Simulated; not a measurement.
# CaF2 (Fluorite): pressure against volume, fitted and tested on a withheld row

System: CaF2 (Fluorite), 1 Ca and 2 F in the cell, space group Fm-3m. From the study “Grüneisen parameters and expansion of CaF2 (Fluorite, Fm-3m)”.

Method: DFT LDA, scalar-relativistic, plane waves, PAW. Settings shared by all rows: cutoff 420 eV, 8×8×8 k-mesh, fixed occupations.

Each row is one run; the cell is scaled evenly and the fractional positions agree within 0.0002.

Results; the value marked ? is withheld (times on 8 threads of Arm Neoverse V1, shared host):

```csv
volume (Å³/atom),pressure (GPa),time
12.212,3.304,0.32 s
12.401,?,0.38 s
12.779,-1.461,0.86 s
12.967,-2.803,0.32 s
13.219,-4.425,0.39 s
```

**Question.** Choose a law, fit it, and give the withheld pressure (volume = 12.401 Å³/atom).

**Law.** The bulk modulus is B = −dP/d ln V, and it changes with volume, so the pressure is fitted as a parabola in u = ln(V/12.779). In symbols, P = c0 + c1 u + c2 u², with pressure in GPa.

**Fit.** Least squares on 4 rows gives c0 = -1.46163, c1 = -95.0069 and c2 = 220.367.

```csv
volume (Å³/atom),u,computed,fit,computed − fit
12.212,-0.045384,3.304,3.3041,-0.0001
12.779,0,-1.461,-1.4616,0.0006
12.967,0.014604,-2.803,-2.8022,-0.0008
13.219,0.033852,-4.425,-4.4253,0.0003
```

At V = 12.779, where u = 0, the slope gives B = −dP/d ln V = 95 GPa. The fit crosses zero pressure at u = -0.0149, V = 12.59 Å³/atom.

**Prediction.** At volume = 12.401 Å³/atom, u = -0.030026, so the law predicts 1.5897 GPa. The computed value is 1.580 GPa, 0.0097 below the prediction (0.6 % of it). The row lies between fitted rows, so this is an interpolation.

[Logs are printed without paths, hosts, clocks, repeated set-up lines and the standing remarks that a program may print on its own settings, such as how far it seeks lower states.]

[Hosts, paths, dates, database ids (printed as entryN), source tags and the programs' standing remarks are cut or masked in the printed files.]

[A step with changed settings may run another functional than the one named; its input shows which.]
